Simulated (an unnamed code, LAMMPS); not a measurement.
# Glassy 71SiO2-12Al2O3-8ZnO-8Li2O (mol %) (152 atoms): cheaper and dearer calculations compared

Aim: see how far forces, energy, pressure and gap of glassy 71SiO2-12Al2O3-8ZnO-8Li2O (mol %) (152 atoms) move when the settings change, and what each change costs. A setting counts as converged where the r.m.s. difference of forces stays under 1 % of the r.m.s. force.

Main program and level: unnamed code; Kohn-Sham DFT, PBE, PAW (set soft_2), plane waves.

## (1) Set-up

The cell holds 152 atoms: 34 Si, 12 Al, 4 Zn, 8 Li and 94 O. Cell: a = 12.433 Å, b = 12.433 Å, c = 12.433 Å, α = 90.0°, β = 90.0°, γ = 90.0°. 152 atoms (34 Si, 12 Al, 4 Zn, 8 Li, 94 O) placed at random at 2.52 g/cm³, melted at 4000 K for 10 ps at fixed volume with the Morse and Coulomb pair potential with partial charges (Pedone, Malavasi, Menziani, Cormack and Segre, J. Phys. Chem. B 110, 11780 (2006)). Quenched from 4000 K to 300 K at 50 K/ps and fixed volume, held 10 ps at zero pressure.

What the set-up can't give: The quench rate of 50 K/ps is many orders above laboratory rates, so the cell is likely richer in defects and strain than a real sample. The starting topology of bonds comes from the classical model, and needn't be the one that DFT or experiment would give. Only the Γ point is sampled in the main run, in a cell whose shortest periodic width is 12 Å.

## (2) Making the structure

A classical potential makes the cell.

This step: classical MD, Morse and Coulomb pair potential with partial charges (Pedone, Malavasi, Menziani, Cormack and Segre, J. Phys. Chem. B 110, 11780 (2006)) (LAMMPS 22 Jul 2025 - Update 4).

Input file in.lmp:

```
# melt-quench of Si34Al12Zn4Li8O94
units metal
atom_style charge
boundary p p p
region box block 0 12.6878 0 12.6878 0 12.6878
create_box 5 box
mass 1 28.0850   # Si
mass 2 26.9815   # Al
mass 3 65.3800   # Zn
mass 4 6.9400   # Li
mass 5 15.9990   # O
create_atoms 1 random 34 452409 NULL overlap 1.5 maxtry 2000
create_atoms 2 random 12 452416 NULL overlap 1.5 maxtry 2000
create_atoms 3 random 4 452423 NULL overlap 1.5 maxtry 2000
create_atoms 4 random 8 452430 NULL overlap 1.5 maxtry 2000
create_atoms 5 random 94 452437 NULL overlap 1.5 maxtry 2000
pair_style hybrid/overlay pedone 5.5 coul/long 8.0
pair_coeff * * coul/long
pair_coeff 1 5 pedone 0.340554 2.006700 2.100000 1   # Si-O
pair_coeff 2 5 pedone 0.361581 1.900442 2.164818 0.9   # Al-O
pair_coeff 3 5 pedone 0.001221 3.150679 2.851850 1   # Zn-O
pair_coeff 4 5 pedone 0.001114 3.429506 2.681360 1   # Li-O
pair_coeff 5 5 pedone 0.042395 1.379316 3.618701 22   # O-O
set type 1 charge 2.4
set type 2 charge 1.8
set type 3 charge 1.2
set type 4 charge 0.6
set type 5 charge -1.2
kspace_style pppm 1.0e-4
neigh_modify delay 0 every 1 check yes
thermo_style custom step time temp pe press density
thermo_modify norm yes
timestep 0.002
thermo 100
# [... 15 lines left out ...]
fix md all nvt temp 4000 300 0.2
run 37000 post no
unfix md
thermo 1666
fix md all npt temp 300 300 0.2 iso 0 0 2
run 5000 post no
unfix md
write_dump all custom glass.dump id type xs ys zs modify sort id
```

Run with:

```bash
$ lmp -in in.lmp -log none -nocite
```

Numbers of over 12 decimals in the logs are rounded to 6 here.

Output:

```text
LAMMPS (22 Jul 2025 - Update 4)
Created orthogonal box = (0 0 0) to (12.6878 12.6878 12.6878)
Created 34 atoms
Created 12 atoms
Created 4 atoms
Created 8 atoms
Created 94 atoms
PPPM initialization ...
  G vector (1/distance) = 0.38888846
  grid = 15 15 15
  estimated relative force accuracy = 4.2506154e-05
   Step          Time           Temp          PotEng         Press         Density
         0   0              0             -1.2366501      637626.57      2.5199835
       100   0.2            0             -15.151803     -45162.291      2.5199835
       102   0.204          0             -15.154593     -44685.323      2.5199835
Minimization stats:
  Stopping criterion = energy tolerance
  Energy initial, next-to-last, final =
     -1.23665010711966  -15.1533536038648   -15.154592620758
  Force two-norm initial, final = 396.3077 2.8064255
  Iterations, force evaluations = 102 131
   Step          Time           Temp          PotEng         Press         Density
         0   0              4000          -15.154593     -3856.9848      2.5199835
       500   1              2083.8053     -14.991428     -9428.1223      2.5199835
      1000   2              1878.2069     -14.96408       7571.5157      2.5199835
   Step          Time           Temp          PotEng         Press         Density
      1000   2              1878.2069     -14.96408       7571.5157      2.5199835
      1666   3.332          4178.5288     -14.547838      2699.5015      2.5199835
      2499   4.998          3806.2002     -14.592538      39887.077      2.5199835
      3332   6.664          4023.1484     -14.624916      43628.695      2.5199835
      4165   8.33           3975.0561     -14.658763      8469.2561      2.5199835
      4998   9.996          4300.7982     -14.63755       24815.923      2.5199835
[... 2 lines left out ...]
   Step          Time           Temp          PotEng         Press         Density
[... 12 lines left out ...]
   Step          Time           Temp          PotEng         Press         Density
[... 1 line left out ...]
     43316   86.632         280.5553      -15.325305     -14115.903      2.6200651
     44982   89.964         297.91332     -15.334135     -124.62809      2.683816
     46648   93.296         302.54831     -15.327488     -2402.6651      2.6853949
     48000   96             294.34622     -15.329519     -7864.9119      2.6784006
```

## (3) Plane-wave single point

The first run fixes the reference, at a cutoff of 420 eV.

Input file input.yaml:

```yaml
crystal:
  lattice:
    - [12.43255, 0.0, 0.0]
    - [0.0, 12.43255, 0.0]
    - [0.0, 0.0, 12.43255]
  atoms:
    - { symbol: Si, position: [0.09199, 0.04332, 0.59185] }
    - { symbol: Si, position: [0.2709, 0.3412, 0.76113] }
    - { symbol: Si, position: [0.17075, 0.9347, 0.80778] }
    - { symbol: Si, position: [0.20228, 0.67454, 0.07812] }
    - { symbol: Si, position: [0.37116, 0.44213, 0.56331] }
    - { symbol: Si, position: [0.57785, 0.15869, 0.84512] }
    - { symbol: Si, position: [0.84707, 0.8923, 0.4081] }
    - { symbol: Si, position: [0.95806, 0.65184, 0.03306] }
    - { symbol: Si, position: [0.65589, 0.15376, 0.60236] }
    - { symbol: Si, position: [0.51182, 0.79003, 0.17105] }
    - { symbol: Si, position: [0.72793, 0.4489, 0.58626] }
    - { symbol: Si, position: [0.66878, 0.25312, 0.27016] }
    - { symbol: Si, position: [0.59417, 0.95941, 0.4449] }
    - { symbol: Si, position: [0.43807, 0.5852, 0.28533] }
    - { symbol: Si, position: [0.33082, 0.08582, 0.51697] }
    - { symbol: Si, position: [0.32575, 0.12687, 0.88215] }
    - { symbol: Si, position: [0.17943, 0.95878, 0.39544] }
    - { symbol: Si, position: [0.65204, 0.69143, 0.61002] }
    - { symbol: Si, position: [0.88342, 0.12447, 0.31691] }
    - { symbol: Si, position: [0.35233, 0.41087, 0.15039] }
    - { symbol: Si, position: [0.17319, 0.58465, 0.52871] }
    - { symbol: Si, position: [0.65387, 0.09287, 0.07675] }
    - { symbol: Si, position: [0.11574, 0.33346, 0.11805] }
    - { symbol: Si, position: [0.49274, 0.26365, 0.44923] }
    - { symbol: Si, position: [0.05773, 0.8735, 0.01349] }
    - { symbol: Si, position: [0.96585, 0.26012, 0.93356] }
    - { symbol: Si, position: [0.81163, 0.46264, 0.97104] }
    - { symbol: Si, position: [0.61202, 0.74166, 0.96016] }
    - { symbol: Si, position: [0.93245, 0.54068, 0.49536] }
    - { symbol: Si, position: [0.28112, 0.73439, 0.70486] }
    - { symbol: Si, position: [0.63027, 0.40301, 0.80108] }
    - { symbol: Si, position: [0.69366, 0.86208, 0.75793] }
    [... 114 atom lines left out ...]
    - { symbol: O, position: [0.16188, 0.80152, 0.05642] }
    - { symbol: O, position: [0.04979, 0.54116, 0.53768] }
    - { symbol: O, position: [0.21453, 0.81808, 0.7845] }
    - { symbol: O, position: [0.35675, 0.81529, 0.64094] }
    - { symbol: O, position: [0.12143, 0.59793, 0.83851] }
    - { symbol: O, position: [0.54403, 0.04604, 0.12747] }
kpoints:
  mp_grid: { grid: [1, 1, 1] }
hamiltonian:
  xc: pbe
scf:
  occupations: { method: fixed }
output:
  forces: true
  stress: true
  populations: true
  dos:
    method: { smearing: { sigma: 0.08 } }
    de: 0.1
    projected: { site_lists: { Al: [Al], Li: [Li], O: [O], Si: [Si], Zn: [Zn] } }
  eigenvalues: true
  write_density: true
  write_potential: true
  volumetric_format: npy
  elf: true
```

Run with:

```bash
$ dft run input.yaml --threads 4 --pin off --max-ram 8192MiB --backend cpu --events-out ev --progress --plain --runs-dir out
```

Output:

```text
Engine: dft, aarch64-unknown-linux-gnu
Pseudopotentials: kind: paw
Pseudopotential: Si, paw, valence charge 4, recommended cutoff 420 eV (normal), Si.paw
Pseudopotential: Al, paw, valence charge 3, recommended cutoff 420 eV (normal), Al.paw
Pseudopotential: Zn, paw, valence charge 12, recommended cutoff 420 eV (normal), Zn.paw
Pseudopotential: Li, paw, valence charge 3, recommended cutoff 420 eV (normal), Li.paw
Pseudopotential: O, paw, valence charge 6, recommended cutoff 420 eV (normal), O.paw
[... 5 lines on functional and potentials left out ...]
Crystal: 152 atoms, lattice volume = 1921.678 Å³
Basis set: ecut = 420 eV, 37529 PW (Γ), exchange–correlation on 180×180×180 points (8 copies of the dense FFT grid, shifted against one another)
Bands: 556, of which v1, the nominal top of the filled ones, is band 404 counted from 1 (403 counted from 0)
Symmetry: 1 space group operations
Space group: P1 (ITA 1), of the structure as read, at distance tolerance 1.2e-4 Å
k-points: 1
[... 11 lines on functional and potentials left out ...]
Initial density: superposition of atomic densities (neutral atoms: chi_scale 0, normalization atom), corrected by the library's trained network
Initial wavefunctions: pseudopotential atomic-orbital guess
Functional: x = pbe(κ = 0.804, μ = 0.219515), c = pbe(β = 0.066725)
SCF iter   1: F=—  HF=-96475.370026 eV  |F-HF|=—  |Δ(HF+E_count)|=         —  Δρ=2.21e-3  dr2=1.61e-1  ethr=1.77e-3  ⟨swp⟩=4.0  Hψ=2120  notcnv=0  defer=150
preconditioner: auto → Resta (q_TF=auto, 2.361 Å⁻¹)  ε∞=3.2  [insulator: Δε(μ)=3.489 eV  Ē_g=15.942 eV  n_scr=436 (ndim 8)  ℏωp=23.8 eV  f_vac=0.139  ε∞_Penn≈3.2]
SCF iter   2: F=—  HF=-96475.369277 eV  |F-HF|=—  |Δ(HF+E_count)|=   7.49e-4  Δρ=1.19e-3  dr2=4.31e-2  ethr=2.00e-5  ⟨swp⟩=2.0  Hψ=899  notcnv=0  defer=150
SCF iter   3: F=—  HF=-96475.367915 eV  |F-HF|=—  |Δ(HF+E_count)|=   1.36e-3  Δρ=6.40e-4  dr2=1.08e-2  ethr=5.34e-6  ⟨swp⟩=3.0  Hψ=715  notcnv=0  defer=150
SCF iter   4: F=—  HF=-96475.365759 eV  |F-HF|=—  |Δ(HF+E_count)|=   2.16e-3  Δρ=2.05e-4  dr2=9.87e-4  ethr=1.33e-6  ⟨swp⟩=2.0  Hψ=726  notcnv=0  defer=150
SCF iter   5: F=—  HF=-96475.365749 eV  |F-HF|=—  |Δ(HF+E_count)|=   1.07e-5  Δρ=1.45e-4  dr2=3.00e-4  ethr=1.22e-7  ⟨swp⟩=2.0  Hψ=711  notcnv=0  defer=150
SCF iter   6: F=—  HF=-96475.365653 eV  |F-HF|=—  |Δ(HF+E_count)|=   9.54e-5  Δρ=3.96e-5  dr2=3.26e-5  ethr=3.72e-8  ⟨swp⟩=2.0  Hψ=694  notcnv=0  defer=147
SCF iter   7: F=—  HF=-96475.369363 eV  |F-HF|=—  |Δ(HF+E_count)|=   3.71e-3  Δρ=1.86e-5  dr2=6.76e-6  ethr=4.03e-9  ⟨swp⟩=2.0  Hψ=960  notcnv=0  defer=146
SCF iter   8: F=—  HF=-96475.369365 eV  |F-HF|=—  |Δ(HF+E_count)|=   1.36e-6  Δρ=8.71e-6  dr2=1.53e-6  ethr=8.37e-10  ⟨swp⟩=2.0  Hψ=760  notcnv=0  defer=146
SCF iter   9: F=—  HF=-96475.369365 eV  |F-HF|=—  |Δ(HF+E_count)|=   3.80e-7  Δρ=2.61e-6  dr2=1.54e-7  ethr=1.89e-10  ⟨swp⟩=2.0  Hψ=734  notcnv=0  defer=146
SCF iter  10: F=-96475.369365 eV  HF=-96475.369365 eV  |F-HF|=2.96e-8  |Δ(HF+E_count)|=   3.99e-8  Δρ=1.70e-6  dr2=4.75e-8  ethr=1.24e-11  ⟨swp⟩=25.0  Hψ=5117  notcnv=0
SCF 1 converged in 10 iterations: F = -96475.369365 eV  dr2 = 4.75e-8
  greatest PAW one-centre occupation: 1.000 electrons in one spin orbital (limit 2), on the Li atom at site 50 (counted from 0), in its partial waves of l = 0
SCF converged after 10 iterations
Free energy (F): -96475.369365 eV
Harris-Foulkes:  -96475.369365 eV  (|F-HF|=2.96e-8)
Internal energy: -96475.369365 eV  (E = F + TS)
E sigma→0 (E₀):  -96475.369365 eV
Fermi energy:    3.578723 eV
--- Per-component energies (eV) ---
  E_band       = -3626.854546
  E_kinetic    = 19349.909178
  E_local      = -59565.948997  (includes V_loc(G=0)·N_el)
  E_nonlocal   = 7684.191899
  E_hartree    = 22722.924407
  E_xc         = -10008.265481
  E_vxc        = -11218.510675  (∫ρ·V_xc dr)
  E_paw        = -45502.217757  (= ΣΔE_a)
  E_vpaw       = -5322.579100  (= ΣTr[D̂ρ^β])
  E_aug_tail   = 0.239796  (compensation charges beyond the density's cutoff)
  E_ewald      = -31156.202410
  E_smearing   = -0.000000  (= −TS)
  E_closure    = 0.000000  (closes the sum)
  Σ components = -96475.369365   (vs F -96475.369365, Δ=0.00e0)
--- Forces (eV/Å), atoms counted from 1 ---
  atom   1  Si     3.18252960     0.33326910    -0.89535330
  atom   2  Si    -3.68022104     1.19322488    -0.23549861
  atom   3  Si     1.48110657     1.64582911    -0.43065009
  atom   4  Si    -4.16293559     2.39373054     1.46783520
  atom   5  Si    -0.50073495     0.05177416     1.18806252
  atom   6  Si    -1.32111705     1.81620054     3.02147077
  atom   7  Si    -2.46968352     1.07309286     0.52348280
  atom   8  Si     2.65245885    -0.02583059     0.78283140
  atom   9  Si    -1.18861164     0.48728434    -0.12790964
  atom  10  Si     2.15919735    -2.18997702    -1.11064903
  atom  11  Si    -1.38624434     3.87967210     1.49933634
  atom  12  Si     3.01628903    -1.86654133    -1.02558698
  atom  13  Si     1.30913369    -0.21095398     1.85639390
  atom  14  Si     3.08334713     2.17970576    -0.85652978
[...]
atom 151  O      2.21208134     0.44421730     1.05985067
  atom 152  O     -0.08561249    -0.24461100    -0.70432160
  max |Σ_I F_I| component: 5.15e-5 eV/Å
--- Stress (GPa, compression-positive) ---
        5.880415       0.071884      -0.037325
        0.071886       5.743109       0.091368
       -0.037318       0.091365       6.540729
  P = ⅓ Tr σ = 6.0548 GPa (60.548 kbar)
--- Band table (eV) ---
  k-point 0: bands = ["-41.2939", "-41.0773", "-41.0099", "-40.8181", [... 540 levels ...], "14.2330", "14.2659", "14.3038", "14.3118", "14.3478", "14.3777", "14.4203", "14.4467", "14.4713", "14.5264", "14.5435", "14.5452"]
--- Löwdin populations: 152 sites ---
  site symbol       q [e]
     0     Si      2.2307
     1     Si      2.2304
     2     Si      2.1932
[...]
151      O      6.8506
  spilling = 0.011845 (of n_electrons = 808.000000)
```

Wall time 2.1 min (4 threads of Arm Neoverse N1, shared host); peak memory 3.1 GiB.

The run gave:

```
free energy                                      : -96475.3694 eV
free energy per atom                             : -634.7064 eV/atom
SCF cycles                                       : 10
pressure                                         : 6.055 GPa
r.m.s. force component                           : 1.376 eV/Å
longest force                                    : 7.373 eV/Å
Fermi energy                                     : 3.579 eV
gap (highest filled to lowest empty level) : 3.345 eV
spilling of the projection                       : 0.01184
```

The r.m.s. force component of 1.4 eV/Å and the pressure of 6.1 GPa set the scale for the differences below.

## (4) Cutoff 500 eV

A higher cutoff tests whether the basis of the reference is converged. It goes from 420 to 500 eV.

input.yaml: that of step 3 with these lines changed.

```diff
@@ -16,3 +16,3 @@
   stress: true
-  populations: true
+  populations: intrinsic
   dos:
@@ -22,5 +22,3 @@
   eigenvalues: true
-  write_density: true
-  write_potential: true
-  volumetric_format: npy
-  elf: true
+basis:
+  ecutwfc: "500 eV"
```

Output:

```text
[...]
Crystal: 152 atoms, lattice volume = 1921.678 Å³
Basis set: ecut = 500 eV, 48693 PW (Γ), exchange–correlation on 192×192×192 points (8 copies of the dense FFT grid, shifted against one another)
Bands: 556, of which v1, the nominal top of the filled ones, is band 404 counted from 1 (403 counted from 0)
Symmetry: 1 space group operations
[...]
k-points: 1
[...]
SCF iter   1: F=—  HF=-96475.868958 eV  |F-HF|=—  |Δ(HF+E_count)|=         —  Δρ=2.39e-3  dr2=1.63e-1  ethr=1.77e-3  ⟨swp⟩=4.0  Hψ=2120  notcnv=0  defer=150
[...]
SCF iter   9: F=—  HF=-96475.861547 eV  |F-HF|=—  |Δ(HF+E_count)|=   3.63e-7  Δρ=2.87e-6  dr2=1.80e-7  ethr=1.83e-10  ⟨swp⟩=2.0  Hψ=734  notcnv=0  defer=146
SCF iter  10: F=-96475.861547 eV  HF=-96475.861547 eV  |F-HF|=4.14e-8  |Δ(HF+E_count)|=   3.31e-8  Δρ=1.75e-6  dr2=4.82e-8  ethr=1.24e-11  ⟨swp⟩=20.0  Hψ=3665  notcnv=0
SCF 1 converged in 10 iterations: F = -96475.861547 eV  dr2 = 4.82e-8
[...]
SCF converged after 10 iterations
Free energy (F): -96475.861547 eV
[...]
Internal energy: -96475.861547 eV  (E = F + TS)
E sigma→0 (E₀):  -96475.861547 eV
Fermi energy:    3.578771 eV
[...]
Σ components = -96475.861547   (vs F -96475.861547, Δ=0.00e0)
--- Forces (eV/Å), atoms counted from 1 ---
  atom   1  Si     3.18188830     0.33371951    -0.89537067
  atom   2  Si    -3.67972002     1.19290450    -0.23574126
  atom   3  Si     1.48121008     1.64572847    -0.43075168
  atom   4  Si    -4.16195394     2.39333996     1.46752730
[...]
atom 152  O     -0.08572894    -0.24549056    -0.70500152
  max |Σ_I F_I| component: 2.59e-5 eV/Å
--- Stress (GPa, compression-positive) ---
        5.894253       0.072385      -0.037468
        0.072386       5.756542       0.090888
       -0.037462       0.090885       6.554922
  P = ⅓ Tr σ = 6.0686 GPa (60.686 kbar)
--- Band table (eV) ---
[...]
--- intrinsic populations: 152 sites ---
  site symbol       q [e]
     0     Si      2.2487
     1     Si      2.2484
     2     Si      2.2128
[...]
151      O      6.9364
  spilling = 0.000000 (of n_electrons = 808.000000)
```

The job ended after 2.5 min (4 threads; peak memory 3.7 GiB).

Forces differ from the reference by 0.80 meV/Å r.m.s., 0.058 % of their size, well within a tolerance of 1 %; the energy by -3.2 meV/atom.

[end of part 1 of 3]

[Logs are printed without paths, hosts, clocks, repeated set-up lines and the standing remarks that a program may print on its own settings, such as how far it seeks lower states.]

[Hosts, paths, dates, database ids (printed as entryN), source tags and the programs' standing remarks are cut or masked in the printed files.]
